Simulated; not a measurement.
**WS2 (layers cut from the bulk crystal): band gap by G0W0 on PBE**

Wanted: the fundamental gap of WS2 (layers cut from the bulk crystal) with a many-body correction, and what it costs.

Method: PBE, then G0W0 on it, plane waves, PAW.

## (1) Set-up

The cell holds 3 atoms: 2 S and 1 W. Its edges and angles: a = 3.160 Å, b = 3.160 Å, c = 29.500 Å, α = 90.0°, β = 90.0°, γ = 120.0°. It derives from WS2. Vacuum lies along c.

The structure was relaxed with PBE-D3(BJ). The runs that relaxed it are not among those shown. Spin-orbit coupling is left out unless a step names it. The Coulomb interaction is cut off across the vacuum.

## (2) The PBE band structure

The cheap functional maps the bands first; the places of the edges decide which points the dearer methods must see.

This step: DFT, PBE, plane waves, PAW; PAW set soft_1.

Input file input.yaml:

```yaml
crystal:
  lattice:
    - [3.1596916238, 0.0, 0.0]
    - [-1.5798458119, 2.7363732143, 0.0]
    - [0.0, 0.0, 29.5]
  atoms:
    - { symbol: S, position: [0.6666666667, 0.3333333333, 0.4465721937] }
    - { symbol: W, position: [0.3333333333, 0.6666666667, 0.5] }
    - { symbol: S, position: [0.6666666667, 0.3333333333, 0.5534278063] }
  periodic: [true, true, false]
kpoints:
  mp_grid: { grid: [9, 9, 1] }
  band_path:
    path:
      - [0, 0, 0]
      - [0.5, 0, 0]
      - [0.3333333333333, 0.3333333333333, 0]
      - [0, 0, 0]
    npoints: 10
hamiltonian:
  xc: pbe
  pseudopotentials: { kind: paw, paw: { folder: soft_1 } }
scf:
  occupations: { method: fermi_dirac, width: 0.02 }
  n_extra_bands: 5
output:
  eigenvalues: true
  write_density: true
  write_potential: true
  elf: true
  volumetric_format: npy
```

Command:

```sh
> dft run input.yaml --threads 2 --pin off --max-ram 73728MiB --backend cuda --events-out ev --progress --plain --runs-dir out --devices 1 --max-vram 13GiB
```

Numbers of over 12 decimals in the logs are rounded to 6 here.

The program printed:

```text
scf.n_extra_bands = 5 over 13 filled bands (N_el = 26.0): the run solves 18 bands
GPUs: using 1 of 1 available (devices: 1).
Engine: dft, x86_64-unknown-linux-gnu
Pseudopotentials: kind: paw
Pseudopotential: S, paw, valence charge 6, recommended cutoff 420 eV (normal), soft_1/S.paw
Pseudopotential: W, paw, valence charge 14, recommended cutoff 420 eV (normal), soft_1/W.paw
Functional definition: PBE
  parameter kappa = 0.804
  parameter beta = 0.066725
  exchange = pbe_x(kappa = kappa, mu = beta*pi^2/3)
  correlation = pbe_c(beta = beta)
device memory: the entry about to start is reckoned to put 1.6 GiB on a device that reports 71.2 GiB free (of which the cap on the GPU budget leaves the run 13.0 GiB)
GPU FFT provider: cuFFT
GPU libraries: cuBLAS 13.8.2, cuFFT 12.4.0, cuSOLVER 12.3.4
Crystal: 3 atoms, lattice volume = 255.060 Å³
Basis set: ecut = 420 eV, 4935 PW (Γ)
Bands: 18, of which v1, the nominal top of the filled ones, is band 13 counted from 1 (12 counted from 0)
Symmetry: 12 space group operations
Space group: P-6m2 (ITA 187), of the structure as read, at distance tolerance 6.3e-5 Å
k-points: 12 of 81 (time reversal used)
Non-local potential: S, projectors of the file, l = 0: 2, l = 1: 2, l = 2: 1
Non-local potential: W, projectors of the file, l = 0: 3, l = 1: 2, l = 2: 2, l = 3: 1
PAW form: soft (Blöchl's): semilocal exchange-correlation on the pseudo side does not see the compensation charge
PAW one-centre angular grid: S, 110 points (default); XC on 64 Gauss nodes
PAW one-centre angular grid: W, 590 points (default); XC on 64 Gauss nodes
Initial density: superposition of atomic densities (neutral atoms: chi_scale 0, normalization atom)
Initial wavefunctions: pseudopotential atomic-orbital guess
GPU buffer pool allocated for 115200 grid points (all kernels)
GPU transforms: local potential and band sums: pruned to the plane-wave sphere, on 24×24×200
Functional: x = pbe(κ = 0.804, μ = 0.219515), c = pbe(β = 0.066725)
SCF iter   1: F=—  HF=-12192.943647 eV  |F-HF|=—  |Δ(HF+E_count)|=         —  Δρ=2.16e-2  dr2=1.36e0  ethr=3.10e-3  ⟨swp⟩=19.8  Hψ=2609  notcnv=0
preconditioner: auto → none  [insulator: Δε(μ)=1.923 eV  Ē_g=9.702 eV  σ=0.020 eV  W_gap=1.00  n_scr=16 (ndim 8)  ℏωp=9.9 eV  f_vac=0.756  D(μ)=0.00/eV (n_scr^D=0)  ε∞_Penn≈2.0]
SCF iter   2: F=—  HF=-12192.563585 eV  |F-HF|=—  |Δ(HF+E_count)|=   3.80e-1  Δρ=9.20e-3  dr2=2.28e-1  ethr=3.10e-3  ⟨swp⟩=4.5  Hψ=653  notcnv=0  defer=12
SCF iter   3: F=—  HF=-12192.589959 eV  |F-HF|=—  |Δ(HF+E_count)|=   2.64e-2  Δρ=7.48e-3  dr2=4.08e-1  ethr=8.76e-4  ⟨swp⟩=4.3  Hψ=519  notcnv=0  defer=12
SCF iter   4: F=—  HF=-12192.526316 eV  |F-HF|=—  |Δ(HF+E_count)|=   6.36e-2  Δρ=3.42e-3  dr2=2.04e-2  ethr=8.76e-4  ⟨swp⟩=3.5  Hψ=446  notcnv=0  defer=12
SCF iter   5: F=—  HF=-12192.526101 eV  |F-HF|=—  |Δ(HF+E_count)|=   2.16e-4  Δρ=6.35e-4  dr2=1.94e-3  ethr=7.86e-5  ⟨swp⟩=3.5  Hψ=455  notcnv=0  defer=12
SCF iter   6: F=—  HF=-12192.525891 eV  |F-HF|=—  |Δ(HF+E_count)|=   2.09e-4  Δρ=2.47e-4  dr2=1.10e-4  ethr=7.45e-6  ⟨swp⟩=2.8  Hψ=395  notcnv=0  defer=12
SCF iter   7: F=—  HF=-12192.525845 eV  |F-HF|=—  |Δ(HF+E_count)|=   4.61e-5  Δρ=7.07e-5  dr2=3.07e-5  ethr=4.23e-7  ⟨swp⟩=3.8  Hψ=500  notcnv=0  defer=12
SCF iter   8: F=—  HF=-12192.525971 eV  |F-HF|=—  |Δ(HF+E_count)|=   1.25e-4  Δρ=2.18e-5  dr2=2.99e-6  ethr=1.18e-7  ⟨swp⟩=3.1  Hψ=372  notcnv=0  defer=12
SCF iter   9: F=-12192.525970 eV  HF=-12192.525970 eV  |F-HF|=7.61e-8  |Δ(HF+E_count)|=   5.26e-7  Δρ=4.85e-6  dr2=9.02e-8  ethr=3.85e-10  ⟨swp⟩=16.2  Hψ=1482  notcnv=0
SCF 1 converged in 9 iterations: F = -12192.525970 eV  dr2 = 9.02e-8
  greatest PAW one-centre occupation: 0.999 electrons in one spin orbital (limit 2), on the W atom at site 1 (counted from 0), in its partial waves of l = 0
device memory: the entry about to start is reckoned to put 1.6 GiB on a device that reports 65.4 GiB free (of which the cap on the GPU budget leaves the run 13.0 GiB)
NSCF: frozen V_eff on 31 k-points, pencils in batches of 32, up to order 80
WARN: The output density's exchange-correlation potential varies sharply where the density is thin. Do not read a vacuum level from v_tot or v_xc, or from such a field of the output density. On a cell that repeats whose density bears no net charge and no dipole along the vacuum's axis use v_es (v_loc + v_h of the components); under efield.dipole_correction with no amplitude use v_es + v_field, which holds any externa [...]
SCF converged after 9 iterations
Free energy (F): -12192.525970 eV
Harris-Foulkes:  -12192.525970 eV  (|F-HF|=7.61e-8)
Internal energy: -12192.525970 eV  (E = F + TS)
E sigma→0 (E₀):  -12192.525970 eV
Fermi energy:    -4.725506 eV
--- Per-component energies (eV) ---
  E_band       = -622.091715
  E_kinetic    = 634.159860
  E_local      = -43532.024067  (includes V_loc(G=0)·N_el)
  E_nonlocal   = 43.788459
  E_hartree    = 21405.270715
  E_xc         = -445.877981
  E_vxc        = -397.318762  (∫ρ·V_xc dr)
  E_paw        = -9794.686430  (= ΣΔE_a)
  E_vpaw       = -181.245435  (= ΣTr[D̂ρ^β])
  E_aug_tail   = 0.000155  (compensation charges beyond the density's cutoff)
  E_ewald      = 19496.843319
  E_smearing   = -0.000000  (= −TS)
  E_closure    = -0.000000  (closes the sum)
  Σ components = -12192.525970   (vs F -12192.525970, Δ=0.00e0)
--- Band table (eV; the first three rows and the last of 12) ---
  k-point 0: bands = [... 9 lower, -7.8798, -7.2534, -7.2534, -5.8176, -2.7463, -2.7463, -2.6148, -2.6148, ... 1 higher]
  k-point 1: bands = [... 9 lower, -8.2987, -7.5651, -7.0600, -5.9176, -3.0750, -2.8804, -2.7884, -2.3824, ... 1 higher]
  k-point 2: bands = [... 9 lower, -8.1894, -7.7856, -7.2773, -6.4191, -3.4318, -3.0670, -2.6310, -1.6886, ... 1 higher]
  k-point 11: bands = [... 9 lower, -9.5819, -8.9741, -8.1157, -5.6854, -3.7656, -2.3916, -1.6130, -0.0453, ... 1 higher]
```

Wall time 11 s (1 × NVIDIA H100 80GB HBM3 (shared by 6 runs) with 2 threads of AMD EPYC 7R13 (Zen 3), shared host); peak memory 0.96 GiB; 3.1 s of CPU time.

In the SCF lines HF is the Harris–Foulkes energy and dr2 the Hartree energy of the density residual, in eV; the loop may stop once dr2 is under the threshold and the program's other checks hold. Hψ counts applications of the Hamiltonian.

This step gave:

```yaml
filled_bands: 13
gap: 1.920 eV
valence_top_at: K
conduction_bottom_at: K
least_direct_gap: 1.920 eV
cell_height: 29.5 Å
thickness_between_outer_atoms: 3.152 Å
ionisation_potential_top_face: 5.685 eV
electron_affinity_top_face: 3.766 eV
```

The gap is direct, at (0.333, 0.333, 0.000).

The electronic bands at the labelled points (eV, zero at the top of the highest nominally filled band):

```csv
point,band 10,band 11,band 12,band 13,band 14,band 15,band 16,band 17
Γ,-2.19,-1.57,-1.57,-0.13,2.94,2.94,3.07,3.07
halfway,-2.66,-1.95,-1.69,-0.90,2.28,2.58,3.20,4.15
M,-3.40,-2.19,-1.22,-0.95,2.95,3.37,4.05,4.75
halfway,-3.47,-2.80,-2.20,-0.43,2.62,3.64,3.81,4.83
K,-3.90,-3.29,-2.43,0.00,1.92,3.29,4.07,5.64
halfway,-3.48,-2.25,-1.38,-0.88,2.00,2.83,3.02,4.59
Γ,-2.19,-1.57,-1.57,-0.13,2.94,2.94,3.07,3.07
```

Electrostatic potential energy in the ca plane at fractional y = 0.333, with atoms of S within 0.2 Å of it. With pseudopotentials it is smooth inside the atoms' cores, unlike the true potential.

Ten even steps from '0' (-45 eV) to '9' (0 eV), each cell a mean:
```
99999999999999999985357777764468999999999999
99999999999999999840005888720027999999999999
99999999999999999830103888601106999999999999
99999999999999999850015888720027999999999999
99999999999999999986567777775579999999999999
99999999999999999999887655788899999999999999
99999999999999999999987544689999999999999999
99999999999999999998887656788899999999999999
```
Columns run along c (16.0 Å, from fractional 0.20 to 0.74 of the cell; values clipped at the 3rd and 97th percentile), rows up along a (3.2 Å). Atoms in or near the plane, at fractional coordinates: S at (0.45, 0.67), S at (0.55, 0.67).

ELF in the ca plane at fractional y = 0.333, with atoms of S within 0.2 Å of it. It is the smooth field of the valence electrons, not physical close to the nuclei.

Values, 5 rows by 16 columns, each cell a mean:
```
0.00 0.00 0.00 0.00 0.02 0.34 0.83 0.72 0.45 0.47 0.72 0.82 0.33 0.02 0.00 0.00
0.00 0.00 0.00 0.00 0.04 0.53 0.90 0.24 0.48 0.49 0.24 0.90 0.51 0.04 0.00 0.00
0.00 0.00 0.00 0.00 0.02 0.35 0.82 0.70 0.45 0.46 0.70 0.82 0.33 0.02 0.00 0.00
0.00 0.00 0.00 0.00 0.00 0.04 0.26 0.43 0.27 0.27 0.43 0.25 0.04 0.00 0.00 0.00
0.00 0.00 0.00 0.00 0.00 0.03 0.24 0.41 0.25 0.25 0.42 0.23 0.03 0.00 0.00 0.00
```
Columns run along c (16.0 Å, from fractional 0.20 to 0.74 of the cell), rows up along a (3.2 Å). Atoms in or near the plane, at fractional coordinates: S at (0.45, 0.67), S at (0.55, 0.67).

[end of part 1 of 2]

[Paths, hosts, dates, memory and timing lines, banners, echoed tables and standing remarks are left out of the program output.]

[Logs are printed without paths, hosts, clocks, repeated set-up lines and the standing remarks that a program may print on its own settings, such as how far it seeks lower states.]

[Runs of the session that timed out or met a known fault of the program may be left out.]

[Cells called generated may have been cut or substituted from an entry of the Crystallography Open Database or the Materials Project.]

[Hosts, paths, dates, database ids (printed as entryN), source tags and the programs' standing remarks are cut or masked in the printed files.]
